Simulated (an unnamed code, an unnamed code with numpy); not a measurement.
**Th2TeN2: photoexcited carriers and the lattice**

Aim: how do the phonons, stress and gap of Th2TeN2 respond when electrons are lifted over the gap?

Program: the unnamed code. Level of theory: DFT PBEsol, scalar-relativistic, plane waves, PAW. Results are calculated unless marked as measured.

Report form: the programs' logs are mostly left out.

**1. Set-up**

The structure is tetragonal, space group I4/mmm (No. 139). The conventional cell has a = 4.094 Å, b = 4.094 Å, c = 13.014 Å, α = 90.00°, β = 90.00°, γ = 90.00°. Nearest to Th lie 4 N at 2.38 Å and 5 Te at 3.54 to 4.48 Å and 9 Th at 3.79 to 4.09 Å. Nearest to Te lie 10 Th at 3.54 to 4.48 Å. Nearest to N lie 4 Th at 2.38 Å. Farther neighbours and most contacts between anions are not listed.

Coordinates:

```cif
data_structure
_symmetry_space_group_name_H-M 'P 1'
_symmetry_Int_Tables_number 1
_cell_length_a 7.1219
_cell_length_b 7.1219
_cell_length_c 7.1219
_cell_angle_alpha 146.593
_cell_angle_beta 146.593
_cell_angle_gamma 47.967
_cell_volume 109.06
loop_
_atom_site_label
_atom_site_type_symbol
_atom_site_fract_x
_atom_site_fract_y
_atom_site_fract_z
_atom_site_occupancy
Th1 Th 0.34400 0.34400 0.00000 1
Th2 Th 0.65600 0.65600 0.00000 1
Te3 Te 0.00000 0.00000 0.00000 1
N4 N 0.25000 0.75000 0.50000 1
N5 N 0.75000 0.25000 0.50000 1
```

**2. The cell as tabulated**

The cell keeps its given size, so that the results do not carry the functional's error in volume. The ions relax in it.

Contents of input.yaml:

```yaml
crystal:
  lattice:
    - [-2.04695, 2.04695, 6.507]
    - [2.04695, -2.04695, 6.507]
    - [2.04695, 2.04695, -6.507]
  atoms:
    - { symbol: Th, position: [0.344, 0.344, 0.0] }
    - { symbol: Th, position: [0.656, 0.656, 0.0] }
    - { symbol: Te, position: [0.0, 0.0, 0.0] }
    - { symbol: "N", position: [0.25, 0.75, 0.5] }
    - { symbol: "N", position: [0.75, 0.25, 0.5] }
kpoints:
  mp_grid: { grid: [10, 10, 10] }
hamiltonian:
  xc: pbesol
scf:
  occupations: { method: gaussian, width: 0.02 }
output:
  forces: true
  stress: true
  eigenvalues: true
  populations: true
relax:
  adjacent_minimum: "off"
  f_tol: 0.001
  max_steps: 60
```

The run is started by

```console
> dft run input.yaml --threads 4 --pin off --max-ram 9216MiB --backend cpu --events-out ev --progress --plain --runs-dir out
```

Wall time 27 s (4 threads of Arm Neoverse V2, shared host); peak memory 0.63 GiB; 1.8 min of CPU time.

Step by step:

| step | energy less that of the first step (eV) | largest force component (eV/Å) |
| --- | --- | --- |
| 1 | 0.0000 | 2.4333 |
| 2 | 0.0520 | 2.8012 |
| 3 | -0.2309 | 0.0418 |
| 4 | -0.2310 | 0.0017 |
| 5 | -0.2310 | 0.0017 |
| 6 | -0.2310 | 0.0009 |

Relaxation step 2 was tried and not accepted.

Forces are held to the 16 operations that the run works with; a distortion that breaks them can't arise in this run.

The atoms that moved most (Å):

| atom | dx | dy | dz | length |
| --- | --- | --- | --- | --- |
| Th1 | 0.000 | 0.000 | -0.093 | 0.093 |
| Th2 | 0.000 | 0.000 | 0.093 | 0.093 |

Final coordinates:

```xyz
5
Lattice="-2.0469 2.0469 6.5070 2.0469 -2.0469 6.5070 2.0469 2.0469 -6.5070" Properties=species:S:1:pos:R:3 pbc="T T T"
Th    0.0000    0.0000    4.3833
Th    0.0000    0.0000    8.6307
Te    0.0000    0.0000    0.0000
N     2.0469    0.0000    3.2535
N     0.0000    2.0469    3.2535
```

Numbers from this step:

```yaml
free_energy: -33780.0672 eV
pressure: -2.114 GPa
energy_per_atom: -6756.0134 eV
volume_per_atom: 21.81 Å³/atom
vbm_k: 0, 0, 0
cbm_k: 0, 0, 0
gap_on_the_ground_state_mesh: 1.570 eV
direct_gap_on_the_ground_state_mesh: 1.570 eV
```

The relaxation ends 46 meV an atom lower, with a largest force component of 8.9e-4 eV/Å.

**3. Self-consistent run, excited electrons 0 e/cell**

A self-consistent run at this geometry gives its density, potential and energy.

input.yaml, the sections that differ from step 2:

```yaml
crystal:
  lattice:
    - [-2.04695, 2.04695, 6.507]
    - [2.04695, -2.04695, 6.507]
    - [2.04695, 2.04695, -6.507]
  atoms:
    - { symbol: Th, position: [0.3368163338, 0.3368163338, 0.0] }
    - { symbol: Th, position: [0.6631836662, 0.6631836662, 0.0] }
    - { symbol: Te, position: [0.0, 0.0, 0.0] }
    - { symbol: "N", position: [0.25, 0.75, 0.5] }
    - { symbol: "N", position: [0.75, 0.25, 0.5] }
scf:
  occupations: { method: fermi_dirac, width: 0.026 }
  n_extra_bands: 11
# kpoints, hamiltonian, output: as in step 2
# relax: removed
```

Wall time 5.9 s (4 threads); peak memory 0.64 GiB.

At this level the gap is 1.57 eV on the k-mesh of the self-consistent run, which can miss the band edges.

**4. Phonons, excited electrons 0 e/cell**

The force constants come from forces on displaced atoms.

Edit input.yaml of step 3 so:

```diff
@@ -19,5 +19,5 @@
 output:
-  forces: true
-  stress: true
   eigenvalues: true
-  populations: true
+phonons:
+  method: fd
+  supercell: [1, 1, 1]
```

Wall time 93 s (4 threads); peak memory 1.2 GiB; 6.1 min of CPU time.

Numbers from this step:

| Quantity | Value |
| --- | --- |
| point group | 4/mmm |

**5. Self-consistent run, excited carriers**

Edit input.yaml of step 4 so:

```diff
@@ -16,8 +16,8 @@
 scf:
-  occupations: { method: fermi_dirac, width: 0.026 }
+  occupations: { method: fermi_dirac, width: 0.026, conduction_electrons: 0.05 }
   n_extra_bands: 11
 output:
+  forces: true
+  stress: true
   eigenvalues: true
-phonons:
-  method: fd
-  supercell: [1, 1, 1]
+  populations: true
```

Elapsed: 7.2 s, on 4 threads; peak memory 0.64 GiB.

**6. Phonons, excited electrons 0.05 e/cell**

Edit input.yaml of step 5 so:

```diff
@@ -19,5 +19,5 @@
 output:
-  forces: true
-  stress: true
   eigenvalues: true
-  populations: true
+phonons:
+  method: fd
+  supercell: [1, 1, 1]
```

Wall time 1.7 min (4 threads); peak memory 1.2 GiB; 6.7 min of CPU time.

**7. Self-consistent run, excited carriers**

input.yaml, the sections that differ from step 6:

```yaml
scf:
  occupations: { method: fermi_dirac, width: 0.026, conduction_electrons: 0.2 }
  n_extra_bands: 11
output:
  forces: true
  stress: true
  eigenvalues: true
  populations: true
# crystal, kpoints, hamiltonian: as in step 6
# phonons: removed
```

Wall time 7.2 s (4 threads); peak memory 0.63 GiB; 28 s of CPU time.

**8. Phonons, excited electrons 0.2 e/cell**

Edit input.yaml of step 7 so:

```diff
@@ -19,5 +19,5 @@
 output:
-  forces: true
-  stress: true
   eigenvalues: true
-  populations: true
+phonons:
+  method: fd
+  supercell: [1, 1, 1]
```

The job ended after 1.7 min (4 threads; peak memory 1.2 GiB).

**9. The series**

This step: DFT PBEsol, scalar-relativistic, plane waves, PAW (unnamed code with numpy post-processing).

At the cell of the ground state; adiabatic phonons, no LO-TO term. Series, by row:

| x electrons a cell held in the conduction bands (e/cell) | carriers (cm^-3) | pressure change (GPa) | gap between the band sets (eV) | Fermi level - valence top (eV) | largest force component (eV/Å) | highest Γ mode (cm⁻¹) | lowest optical Γ mode (cm⁻¹) | lowest mode off Γ (cm⁻¹) |
| --- | --- | --- | --- | --- | --- | --- | --- | --- |
| 0 | 0 | 0 | 1.57 | - | 9.00e-4 | 525.6 | 59.5 | - |
| 0.05 | 4.58e20 | 0.057 | 1.598 | - | 0.0296 | 524 | 61.6 | - |
| 0.2 | 1.83e21 | 0.269 | 1.686 | - | 0.0166 | 518.6 | 64.8 | - |

The frequency by x electrons a cell held in the conduction bands:

| x electrons a cell held in the conduction bands (e/cell) | highest Γ mode (cm⁻¹) | lowest optical Γ mode (cm⁻¹) |
| --- | --- | --- |
| 0.0000 | 526 | 59.5 |
| 0.0500 | 524 | 61.6 |
| 0.2000 | 519 | 64.8 |

**10. Results**

```
x electrons a cell held in the conduction bands (e/cell), first and last : 0 and 0.2
carriers (cm^-3), first and last                                         : 0 and 1.83e21
pressure change (GPa), first and last                                    : 0 and 0.269
gap between the band sets (eV), first and last                           : 1.570 and 1.686
largest force component (eV/Å), first and last                           : 9.00e-4 and 0.0166
highest Γ mode (cm⁻¹), first and last                                    : 525.6 and 518.6
lowest optical Γ mode (cm⁻¹), first and last                             : 59.5 and 64.8
```

In words: With 0.2 excited electrons a cell the highest zone-centre frequency falls by 1.3 %. The highest zone-centre frequency goes from 526 to 519 cm⁻¹ at the last point. At the last point the carriers raise the mean pressure on the clamped cell by 0.3 GPa. Frequencies are ranked by size, not followed by pattern, so where modes cross a single mode can soften far more than these figures show. In the members of the series only the zone centre was solved for the phonons. The ions stay at their ground-state places. The gap column is the Kohn–Sham value and leaves out the change in screened exchange among the carriers. Electrons and holes keep separate Fermi levels, as after a light pulse and before recombination. Spin–orbit coupling is left out, which can shift and split bands of the heavier elements.

[Launcher and loader lines and one remark on files are left out of these logs.]

[Logs are printed without paths, hosts, clocks, repeated set-up lines and the standing remarks that a program may print on its own settings, such as how far it seeks lower states.]

[Hosts, paths, dates, database ids (printed as entryN), source tags and the programs' standing remarks are cut or masked in the printed files.]
